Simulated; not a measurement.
# K_Zn (−1) in a 40-atom cell of KZnF3 (Pm-3m)

Wanted: the geometry of K_Zn at charge −1 in KZnF3 (Pm-3m), and the states that it brings. We take a cell of 40 host atoms with 1 Zn taken out and 1 K put in.

Main program and level: unnamed code; plane-wave PAW DFT, PBEsol; relaxation and single points of a defect supercell at fixed charge in a uniform background.

## 1. Set-up

The cell holds 40 atoms: 9 K, 7 Zn and 24 F. Its edges and angles: a = 8.104 Å, b = 8.104 Å, c = 8.104 Å, α = 90.0°, β = 90.0°, γ = 90.0°. It derives from KZnF3 (space group Pm-3m). Nearest the centre at fractional (0.750, 0.250, 0.250): K22 at 0.00 Å, F23 at 2.03 Å, F3 at 2.03 Å, F24 at 2.03 Å, F25 at 2.03 Å, F34 at 2.03 Å, F30 at 2.03 Å, K26 at 3.51 Å. The cell carries charge −1.

Coordinates:

```xyz
40
Lattice="8.1038 0.0000 0.0000 0.0000 8.1038 0.0000 0.0000 0.0000 8.1038" Properties=species:S:1:pos:R:3 pbc="T T T"
K     0.0000    0.0000    0.0000
Zn    2.0260    2.0260    2.0260
F     0.0000    2.0260    2.0260
F     2.0260    0.0000    2.0260
F     2.0260    2.0260    0.0000
K     0.0000    0.0000    4.0519
Zn    2.0260    2.0260    6.0779
F     0.0000    2.0260    6.0779
F     2.0260    0.0000    6.0779
F     2.0260    2.0260    4.0519
K     0.0000    4.0519    0.0000
Zn    2.0260    6.0779    2.0260
F     0.0000    6.0779    2.0260
F     2.0260    4.0519    2.0260
F     2.0260    6.0779    0.0000
K     0.0000    4.0519    4.0519
Zn    2.0260    6.0779    6.0779
F     0.0000    6.0779    6.0779
F     2.0260    4.0519    6.0779
F     2.0260    6.0779    4.0519
K     4.0519    0.0000    0.0000
K     6.0779    2.0260    2.0260
F     4.0519    2.0260    2.0260
F     6.0779    0.0000    2.0260
F     6.0779    2.0260    0.0000
K     4.0519    0.0000    4.0519
Zn    6.0779    2.0260    6.0779
F     4.0519    2.0260    6.0779
F     6.0779    0.0000    6.0779
F     6.0779    2.0260    4.0519
K     4.0519    4.0519    0.0000
Zn    6.0779    6.0779    2.0260
F     4.0519    6.0779    2.0260
F     6.0779    4.0519    2.0260
F     6.0779    6.0779    0.0000
K     4.0519    4.0519    4.0519
Zn    6.0779    6.0779    6.0779
F     4.0519    6.0779    6.0779
F     6.0779    4.0519    6.0779
F     6.0779    6.0779    4.0519
```

Screening for the image-charge correction: ε∞ = 2.43, ε0 = 9.94, computed on the host (DFPT, PBEsol).

The cell's shortest repeat is 8.1 Å.

## 2. Geometry, PBEsol

Each atom starts 0.05 Å or so off its site in a random direction: a symmetric start keeps its symmetry, and would miss off-centre moves and Jahn–Teller distortions. Forces are taken at the zone centre alone. The cell holds 1 electron more than the neutral one, with a uniform background that keeps it neutral on the whole.

File qm1.relax/input.yaml:

```yaml
crystal:
  lattice:
    - [4.05191449, 0.0, 0.0]
    - [0.0, 4.05191449, 0.0]
    - [0.0, 0.0, 4.05191449]
  atoms:
    - { symbol: K, position: [0.0, 0.0, 0.0] }
    - { symbol: Zn, position: [0.5, 0.5, 0.5] }
    - { symbol: F, position: [0.0, 0.5, 0.5] }
    - { symbol: F, position: [0.5, 0.0, 0.5] }
    - { symbol: F, position: [0.5, 0.5, 0.0] }
  supercell: [2, 2, 2]
  defects: [{ substitution: { at: 21, symbol: K } }]
total_charge: -1
basis:
  ecutwfc: 420
  xc_grid: 2
hamiltonian:
  xc: pbesol
kpoints:
  mp_grid: { grid: [1, 1, 1] }
scf:
  occupations: { method: fixed }
  max_iter: 60
output:
  forces: true
  charged_corrections: { epsilon: 2.43, static_epsilon: 9.94 }
relax:
  f_tol: 0.02
  max_steps: 80
  random_displacement: { amplitude: 0.05, seed: 2817 }
checkpoint:
  write: "../qm1.relax.run"
  compress: false
  write_wavefunctions: true
  write_every: 100000
```

Launch:

```bash
dft run input.yaml --threads 2 --pin off --max-ram 3768MiB --backend cpu --events-out ev --progress --plain --runs-dir out
```

Numbers of over 12 decimals in the logs are rounded to 6 here.

What it wrote:

```text
[... repeated set-up lines and file paths are left out, and long positions are rounded to six places ...]
Engine: dft, aarch64-unknown-linux-gnu
Pseudopotentials: kind: paw
Pseudopotential: K, paw, valence charge 9, recommended cutoff 420 eV (normal), K.paw
Pseudopotential: Zn, paw, valence charge 12, recommended cutoff 420 eV (normal), Zn.paw
Pseudopotential: F, paw, valence charge 7, recommended cutoff 420 eV (normal), F.paw
Functional definition: PBEsol
  exchange = pbesol_x
  correlation = pbesol_c
Crystal: 40 atoms, lattice volume = 532.195 Å³
Basis set: ecut = 420 eV, 10395 PW (Γ), exchange–correlation on 120×120×120 points (8 copies of the dense FFT grid, shifted against one another)
Bands: 207, of which v1, the nominal top of the filled ones, is band 167 counted from 1 (166 counted from 0)
Symmetry: 1 space group operations
k-points: 1
Non-local potential: K, projectors of the file, l = 0: 3, l = 1: 2, l = 2: 2
Non-local potential: Zn, projectors of the file, l = 0: 2, l = 1: 2, l = 2: 3, l = 3: 1
Non-local potential: F, projectors of the file, l = 0: 2, l = 1: 2, l = 2: 1
PAW form: soft (Blöchl's): semilocal exchange-correlation on the pseudo side does not see the compensation charge
PAW frozen core: K, regenerated for the run's functional, and the local potential with it (the file was generated under x = pbe(κ = 0.804, μ = 0.219515), c = pbe(β = 0.066725))
PAW frozen core: Zn, regenerated for the run's functional, and the local potential with it (the file was generated under x = pbe(κ = 0.804, μ = 0.219515), c = pbe(β = 0.066725))
PAW frozen core: F, regenerated for the run's functional, and the local potential with it (the file was generated under x = pbe(κ = 0.804, μ = 0.219515), c = pbe(β = 0.066725))
PAW one-centre angular grid: K, 110 points (default); XC on 64 Gauss nodes
PAW one-centre angular grid: Zn, 590 points (default); XC on 64 Gauss nodes
PAW one-centre angular grid: F, 110 points (default); XC on 64 Gauss nodes
Initial density: superposition of atomic densities (neutral atoms scaled as one to the charged cell's electrons: chi_scale 0, normalization atom), corrected by the library's trained network
Initial wavefunctions: pseudopotential atomic-orbital guess
Functional: x = pbesol(κ = 0.804, μ = 0.123457), c = pbesol(β = 0.046)
SCF iter   1: F=—  HF=-55845.906898 eV  |F-HF|=—  |Δ(HF+E_count)|=         —  Δρ=2.32e-2  dr2=1.77e0  ethr=1.77e-3  ⟨swp⟩=4.0  Hψ=694  notcnv=0  defer=37
preconditioner: auto → Resta (q_TF=auto, 2.524 Å⁻¹)  ε∞=3.9  [insulator: Δε(μ)=3.739 eV  Ē_g=17.288 eV  n_scr=146 (ndim 8)  ℏωp=29.4 eV  f_vac=0.053  ε∞_Penn≈3.9]
SCF iter   2: F=—  HF=-55845.355343 eV  |F-HF|=—  |Δ(HF+E_count)|=   5.52e-1  Δρ=3.86e-3  dr2=7.92e-2  ethr=5.31e-4  ⟨swp⟩=2.0  Hψ=380  notcnv=0  defer=37
SCF iter   3: F=—  HF=-55845.330586 eV  |F-HF|=—  |Δ(HF+E_count)|=   2.48e-2  Δρ=2.12e-3  dr2=3.37e-2  ethr=2.37e-5  ⟨swp⟩=2.0  Hψ=277  notcnv=0  defer=38
SCF iter   4: F=—  HF=-55845.324152 eV  |F-HF|=—  |Δ(HF+E_count)|=   6.43e-3  Δρ=1.06e-3  dr2=4.42e-3  ethr=1.01e-5  ⟨swp⟩=4.0  Hψ=504  notcnv=0  defer=38
SCF iter   5: F=—  HF=-55845.323840 eV  |F-HF|=—  |Δ(HF+E_count)|=   3.11e-4  Δρ=3.26e-4  dr2=8.08e-4  ethr=1.32e-6  ⟨swp⟩=2.0  Hψ=331  notcnv=0  defer=38
SCF iter   6: F=—  HF=-55845.323813 eV  |F-HF|=—  |Δ(HF+E_count)|=   2.75e-5  Δρ=1.23e-4  dr2=1.15e-4  ethr=2.42e-7  ⟨swp⟩=2.0  Hψ=305  notcnv=0  defer=38
SCF iter   7: F=—  HF=-55845.323823 eV  |F-HF|=—  |Δ(HF+E_count)|=   1.02e-5  Δρ=5.89e-5  dr2=1.70e-5  ethr=3.44e-8  ⟨swp⟩=2.0  Hψ=328  notcnv=0  defer=38
SCF iter   8: F=-55845.323822 eV  HF=-55845.323824 eV  |F-HF|=2.03e-6  |Δ(HF+E_count)|=   8.91e-7  Δρ=3.18e-5  dr2=3.75e-6  ethr=2.99e-9  ⟨swp⟩=4.0  Hψ=552  notcnv=0
SCF 1 converged in 8 iterations: F = -55845.323822 eV  dr2 = 3.75e-6
  greatest PAW one-centre occupation: 0.994 electrons in one spin orbital (limit 2), on the Zn atom at site 16 (counted from 0), in its partial waves of l = 2
relax step   1: F+E_penalty+E_count = -55845.32382192 eV  Δ(F+E_penalty+E_count) = +0.000e0 eV  max|allowed force component| = 6.560e0 eV/Å  Δτ_max = 0.0000 Å  (8 SCF iters, dr2 threshold 1.00e-5 eV, accepted)
[... the SCF cycles and remarks between the steps are left out from here to the last step ...]
relax step   2: F+E_penalty+E_count = -55848.69487854 eV  Δ(F+E_penalty+E_count) = -3.371e0 eV  max|allowed force component| = 1.975e0 eV/Å  Δτ_max = 0.1949 Å  (8 SCF iters, dr2 threshold 1.00e-4 eV, accepted)
relax step   3: F+E_penalty+E_count = -55849.51380349 eV  Δ(F+E_penalty+E_count) = -8.189e-1 eV  max|allowed force component| = 3.610e-2 eV/Å  Δτ_max = 0.1824 Å  (7 SCF iters, dr2 threshold 1.00e-4 eV, accepted)
relax step   4: F+E_penalty+E_count = -55849.51380896 eV  Δ(F+E_penalty+E_count) = -5.469e-6 eV  max|allowed force component| = 3.597e-2 eV/Å  Δτ_max = 0.0000 Å  (5 SCF iters, accepted)
relax step   5: F+E_penalty+E_count = -55849.63509417 eV  Δ(F+E_penalty+E_count) = -1.213e-1 eV  max|allowed force component| = 1.443e-1 eV/Å  Δτ_max = 0.2000 Å  (9 SCF iters, accepted)
relax step   6: F+E_penalty+E_count = -55849.91436928 eV  Δ(F+E_penalty+E_count) = -2.793e-1 eV  max|allowed force component| = 1.133e-1 eV/Å  Δτ_max = 0.2000 Å  (7 SCF iters, dr2 threshold 2.07e-5 eV, accepted)
relax step   7: F+E_penalty+E_count = -55850.03746296 eV  Δ(F+E_penalty+E_count) = -1.231e-1 eV  max|allowed force component| = 4.122e-2 eV/Å  Δτ_max = 0.2000 Å  (8 SCF iters, dr2 threshold 7.92e-6 eV, accepted)
relax step   8: F+E_penalty+E_count = -55850.04974951 eV  Δ(F+E_penalty+E_count) = -1.229e-2 eV  max|allowed force component| = 1.558e-2 eV/Å  Δτ_max = 0.1338 Å  (9 SCF iters, accepted)
relax step   9: F+E_penalty+E_count = -55850.03465752 eV  Δ(F+E_penalty+E_count) = +1.509e-2 eV  max|allowed force component| = 9.333e-2 eV/Å  Δτ_max = 0.1954 Å  (9 SCF iters, rejected (line search))
relax step  10: F+E_penalty+E_count = -55850.05255508 eV  Δ(F+E_penalty+E_count) = -2.806e-3 eV  max|allowed force component| = 2.282e-2 eV/Å  Δτ_max = 0.0511 Å  (9 SCF iters, accepted)
relax step  11: F+E_penalty+E_count = -55850.04822781 eV  Δ(F+E_penalty+E_count) = +4.327e-3 eV  max|allowed force component| = 6.543e-2 eV/Å  Δτ_max = 0.0987 Å  (8 SCF iters, rejected (line search))
relax step  12: F+E_penalty+E_count = -55850.05410651 eV  Δ(F+E_penalty+E_count) = -1.551e-3 eV  max|allowed force component| = 3.507e-3 eV/Å  Δτ_max = 0.0431 Å  (8 SCF iters, accepted)
SCF iter   1: F=—  HF=-55850.061801 eV  |F-HF|=—  |Δ(HF+E_count)|=         —  Δρ=3.43e-3  dr2=2.47e-2  ethr=7.23e-5  ⟨swp⟩=5.0  Hψ=441  notcnv=0  defer=37
SCF iter   2: F=—  HF=-55850.054068 eV  |F-HF|=—  |Δ(HF+E_count)|=   7.73e-3  Δρ=1.52e-3  dr2=4.73e-3  ethr=7.38e-6  ⟨swp⟩=2.0  Hψ=361  notcnv=0  defer=38
SCF iter   3: F=—  HF=-55850.052774 eV  |F-HF|=—  |Δ(HF+E_count)|=   1.29e-3  Δρ=2.66e-4  dr2=1.55e-4  ethr=1.42e-6  ⟨swp⟩=2.0  Hψ=323  notcnv=0  defer=38
SCF iter   4: F=—  HF=-55850.052765 eV  |F-HF|=—  |Δ(HF+E_count)|=   8.53e-6  Δρ=1.05e-4  dr2=3.12e-5  ethr=4.63e-8  ⟨swp⟩=2.0  Hψ=321  notcnv=0  defer=36
SCF iter   5: F=—  HF=-55850.054261 eV  |F-HF|=—  |Δ(HF+E_count)|=   1.50e-3  Δρ=3.66e-5  dr2=5.18e-6  ethr=9.35e-9  ⟨swp⟩=2.0  Hψ=311  notcnv=0  defer=36
SCF iter   6: F=—  HF=-55850.054262 eV  |F-HF|=—  |Δ(HF+E_count)|=   1.06e-6  Δρ=1.84e-5  dr2=1.29e-6  ethr=1.55e-9  ⟨swp⟩=2.0  Hψ=318  notcnv=0  defer=36
SCF iter   7: F=-55850.054261 eV  HF=-55850.054261 eV  |F-HF|=1.83e-9  |Δ(HF+E_count)|=   4.43e-7  Δρ=3.37e-6  dr2=5.94e-8  ethr=2.99e-11  ⟨swp⟩=3.0  Hψ=792  notcnv=0
SCF 13 converged in 7 iterations: F = -55850.054261 eV  dr2 = 5.94e-8
relax step  13: F+E_penalty+E_count = -55850.05426140 eV  Δ(F+E_penalty+E_count) = -1.549e-4 eV  max|allowed force component| = 1.021e-2 eV/Å  Δτ_max = 0.0465 Å  (7 SCF iters, accepted)
NSCF: frozen V_eff on 1 k-points
the band table was solved once a step of the walk had ended and its energy, with any forces and stress, was formed, with the checks that follow a solve (906 applications of the Hamiltonian). They found nothing against the state; [...]
SCF converged after 7 iterations
Free energy (F): -55850.054261 eV
Harris-Foulkes:  -55850.054261 eV  (|F-HF|=1.83e-9)
Internal energy: -55850.054261 eV  (E = F + TS)
E sigma→0 (E₀):  -55850.054261 eV
Fermi energy:    4.188039 eV
--- Per-component energies (eV) ---
  E_band       = -1276.006543
  E_kinetic    = 8187.950519
  E_local      = -31265.817249  (includes V_loc(G=0)·N_el)
  E_nonlocal   = 6275.239267
  E_hartree    = 12267.405268
  E_xc         = -4047.050975
  E_vxc        = -4287.952846  (∫ρ·V_xc dr)
  E_paw        = -24102.830200  (= ΣΔE_a)
  E_vpaw       = -4720.283226  (= ΣTr[D̂ρ^β])
  E_aug_tail   = 0.046068  (compensation charges beyond the density's cutoff)
  E_ewald      = -23172.568034
  E_core_change = 7.571074  (= ΣΔE_core)
  E_smearing   = -0.000000  (= −TS)
  E_closure    = 0.000000  (closes the sum)
  E_deformation_potential = -13.908131  (in the stress; not in F)
  Σ components = -55850.054261   (vs F -55850.054261, Δ=0.00e0)
--- Forces (eV/Å), atoms counted from 1 ---
  atom   1  K      0.00085550    -0.00186885    -0.00404870
  atom   2  Zn     0.00002092    -0.00099670     0.00045585
  atom   3  F      0.01001373    -0.00120295     0.00589527
  atom   4  F      0.00249367     0.00202922     0.00326402
  atom   5  F     -0.00341186     0.00122159     0.00552262
  atom   6  K      0.00533403     0.00006105     0.00343493
  atom   7  Zn     0.00006460     0.00009940     0.00096207
  atom   8  F     -0.00165797     0.00134207    -0.00512813
  atom   9  F     -0.00029657    -0.00063095    -0.00170907
  atom  10  F      0.00362256    -0.00100040    -0.00644954
  atom  11  K      0.00135864    -0.00482353    -0.00302050
  atom  12  Zn    -0.00041132     0.00109903    -0.00023316
  atom  13  F     -0.00163791     0.00188557     0.00056646
  atom  14  F     -0.00228382    -0.00225100    -0.00307139
  atom  15  F     -0.00149766     0.00099103     0.00259670
  atom  16  K     -0.00008625     0.00253123     0.00608065
  atom  17  Zn     0.00047165     0.00038168     0.00018505
  atom  18  F     -0.00261939     0.00021058     0.00054137
  atom  19  F     -0.00005984     0.00027190     0.00129040
  atom  20  F      0.00170305    -0.00070410    -0.00259231
  atom  21  K      0.00100181    -0.00136038    -0.00647579
  atom  22  K     -0.00002228     0.00030606    -0.00071903
  atom  23  F     -0.01020539     0.00152094    -0.00619720
  atom  24  F     -0.00470604    -0.00342930    -0.00137862
  atom  25  F      0.00225528     0.00423369    -0.00468478
  atom  26  K     -0.00141519     0.00469573     0.00393011
  atom  27  Zn    -0.00021053     0.00019894     0.00087760
  atom  28  F      0.00179687    -0.00112517     0.00455973
  atom  29  F     -0.00117482     0.00131026    -0.00119313
  atom  30  F     -0.00282905    -0.00465100     0.00508555
  atom  31  K     -0.00499567    -0.00065368    -0.00311426
  atom  32  Zn    -0.00008642    -0.00052461    -0.00055035
  atom  33  F      0.00171928    -0.00238280    -0.00066011
  atom  34  F      0.00468958     0.00307730     0.00128075
  atom  35  F     -0.00032129    -0.00177754     0.00257851
  atom  36  K     -0.00159601     0.00170461     0.00421986
  atom  37  Zn     0.00029339    -0.00131959    -0.00003826
  atom  38  F      0.00201063    -0.00005773    -0.00046592
  atom  39  F      0.00141840    -0.00045478     0.00060569
  atom  40  F      0.00040024     0.00205126    -0.00220482
  max |Σ_I F_I| component: 8.08e-6 eV/Å
--- Charged-cell corrections in eV (Makov–Payne, q = -1.000 e, ε = 9.940) ---
  F (periodic)     = -55850.054261  (uncorrected; the corrections below are reported, never added to it)
  E_corr1          = +0.253600  (monopole, q²α_M/2εL)
  F Makov-Payne    = -55849.800661  (F + E_corr1; no measured alignment; for a localised charge, not one spread in a band: unchecked)
  no potential alignment in this run, which stands beside a crystal: run the host's input off dft write-host-input, and read the two finished runs by dft place-levels (neither reads a slab, a wire or a sheet, whose cell leaves a vacuum)
--- Band table (eV) ---
  k-point 0: bands = ["-22.7774", "-22.7740", "-22.6617", "-22.6488", [... 199 left out ...] "15.1654", "15.2201", "15.2276", "15.2599"]
--- Relaxed structure (13 steps of the walk, 11 accepted, 0 SCFs on fresh bases) ---
  F+E_penalty+E_count = -55850.05426140 eV   max|allowed force component| = 1.021e-2 eV/Å
  atoms:
    - { symbol: K, position: [-0.005982, 0.005660, 0.005683] }
    - { symbol: Zn, position: [0.250118, 0.249854, 0.249679] }
    - { symbol: F, position: [0.029777, 0.291876, 0.201357] }
    - { symbol: F, position: [0.210240, -0.006061, 0.246164] }
    - { symbol: F, position: [0.291361, 0.247264, -0.006222] }
    - { symbol: K, position: [0.009271, -7.61253825455551e-5, 0.513964] }
    - { symbol: Zn, position: [0.250115, 0.249823, 0.749679] }
    - { symbol: F, position: [0.006040, 0.246913, 0.790779] }
    - { symbol: F, position: [0.251932, -0.002361, 0.751305] }
    - { symbol: F, position: [0.208854, 0.252390, 0.505612] }
    - { symbol: K, position: [-0.000228, 0.514487, -0.009972] }
    - { symbol: Zn, position: [0.250118, 0.749817, 0.249695] }
    - { symbol: F, position: [0.005961, 0.709496, 0.246552] }
    - { symbol: F, position: [0.290015, 0.505724, 0.253210] }
    - { symbol: F, position: [0.249301, 0.747400, -0.002503] }
    - { symbol: K, position: [0.014665, 0.509354, 0.499012] }
    - { symbol: Zn, position: [0.250103, 0.749819, 0.749686] }
    - { symbol: F, position: [0.002327, 0.750925, 0.747941] }
    - { symbol: F, position: [0.248306, 0.502008, 0.748098] }
    - { symbol: F, position: [0.250910, 0.752229, 0.501884] }
    - { symbol: K, position: [0.485527, -0.009725, 0.000384] }
    - { symbol: K, position: [0.750104, 0.249838, 0.249683] }
    - { symbol: F, position: [0.470444, 0.207810, 0.298061] }
    - { symbol: F, position: [0.797633, -0.029760, 0.291625] }
    - { symbol: F, position: [0.706501, 0.203218, -0.029984] }
    - { symbol: K, position: [0.500425, -0.014825, 0.509322] }
    - { symbol: Zn, position: [0.750116, 0.249818, 0.749676] }
    - { symbol: F, position: [0.494190, 0.252731, 0.708615] }
    - { symbol: F, position: [0.753118, -0.006014, 0.709848] }
    - { symbol: F, position: [0.793759, 0.296416, 0.529343] }
    - { symbol: K, position: [0.490952, 0.499767, -0.014609] }
    - { symbol: Zn, position: [0.750119, 0.749845, 0.249703] }
    - { symbol: F, position: [0.494267, 0.790186, 0.252838] }
    - { symbol: F, position: [0.702588, 0.529452, 0.207762] }
    - { symbol: F, position: [0.752838, 0.789589, -0.006188] }
    - { symbol: K, position: [0.506262, 0.494001, 0.493703] }
    - { symbol: Zn, position: [0.750105, 0.749847, 0.749692] }
    - { symbol: F, position: [0.497894, 0.748726, 0.751426] }
    - { symbol: F, position: [0.747089, 0.505665, 0.789510] }
    - { symbol: F, position: [0.747393, 0.710069, 0.505566] }
```

Elapsed: 1.8 min, on 2 threads of Arm Neoverse N1, shared host; peak memory 0.68 GiB; 3.4 min of CPU time.

Relaxation path:

```
step  energy less that of the first step (eV)  largest force component (eV/Å)
   1                                   0.0000                          6.5596
   2                                  -3.3711                          1.9748
   3                                  -4.1900                          0.0361
   4                                  -4.1900                          0.0360
   5                                  -4.3113                          0.1443
   6                                  -4.5905                          0.1133
   7                                  -4.7136                          0.0412
   8                                  -4.7259                          0.0156
   9                                  -4.7108                          0.0933
  10                                  -4.7287                          0.0228
  11                                  -4.7244                          0.0654
  12                                  -4.7303                          0.0035
  13                                  -4.7304                          0.0102
```

Relaxation steps 9, 11 were tried and not accepted.

The atoms that moved most (Å, from the sites as typed, ahead of the random displacement, the mean shift of all atoms taken out):

```
atom      dx      dy      dz  length
 F23  -0.240  -0.341   0.392   0.572
  F3   0.240   0.341  -0.392   0.572
 F25  -0.353  -0.378  -0.240   0.570
 F30   0.354   0.378   0.240   0.570
 F34  -0.385   0.240  -0.340   0.567
 F24   0.385  -0.240   0.340   0.567
 F10  -0.334   0.021   0.048   0.338
  F5   0.334  -0.021  -0.048   0.338
```

Final coordinates:

```xyz
40
Lattice="8.1038 0.0000 0.0000 0.0000 8.1038 0.0000 0.0000 0.0000 8.1038" Properties=species:S:1:pos:R:3 pbc="T T T"
K    -0.0485    0.0459    0.0461
Zn    2.0269    2.0248    2.0234
F     0.2413    2.3653    1.6318
F     1.7037   -0.0491    1.9949
F     2.3611    2.0038   -0.0504
K     0.0751   -0.0006    4.1651
Zn    2.0269    2.0245    6.0753
F     0.0489    2.0009    6.4083
F     2.0416   -0.0191    6.0884
F     1.6925    2.0453    4.0974
K    -0.0019    4.1693   -0.0808
Zn    2.0269    6.0764    2.0235
F     0.0483    5.7496    1.9980
F     2.3502    4.0983    2.0520
F     2.0203    6.0568   -0.0203
K     0.1188    4.1277    4.0439
Zn    2.0268    6.0764    6.0753
F     0.0189    6.0854    6.0612
F     2.0122    4.0682    6.0625
F     2.0333    6.0959    4.0672
K     3.9346   -0.0788    0.0031
K     6.0787    2.0246    2.0234
F     3.8124    1.6841    2.4154
F     6.4639   -0.2412    2.3633
F     5.7254    1.6468   -0.2430
K     4.0554   -0.1201    4.1275
Zn    6.0788    2.0245    6.0752
F     4.0048    2.0481    5.7425
F     6.1031   -0.0487    5.7525
F     6.4325    2.4021    4.2897
K     3.9786    4.0500   -0.1184
Zn    6.0788    6.0766    2.0235
F     4.0055    6.4035    2.0490
F     5.6937    4.2906    1.6837
F     6.1009    6.3987   -0.0501
K     4.1027    4.0033    4.0009
Zn    6.0787    6.0766    6.0754
F     4.0348    6.0675    6.0894
F     6.0543    4.0978    6.3981
F     6.0567    5.7543    4.0970
```

The largest force component ends at 0.0102 eV/Å, within the tolerance of 0.02 eV/Å. The energy fell by 4.73 eV, counted from the randomly displaced start.

Neighbours of K22 at the end:

```
atom  distance (Å)
 F24         2.323
 F34         2.323
 F30         2.325
 F25         2.325
 F23         2.325
  F3         2.325
 K36         3.425
  K1         3.425
```

(Part 1 of 3 ends here.)

[Logs are printed without paths, hosts, clocks, repeated set-up lines and the standing remarks that a program may print on its own settings, such as how far it seeks lower states.]

[Hosts, paths, dates, database ids (printed as entryN), source tags and the programs' standing remarks are cut or masked in the printed files.]

[A defect's name tells the site on which it was built; relaxed atoms can leave that site.]

[For some hosts the program warned that the k-mesh of the response run may be too coarse for force constants and the static dielectric constant; such warnings are not shown here.]
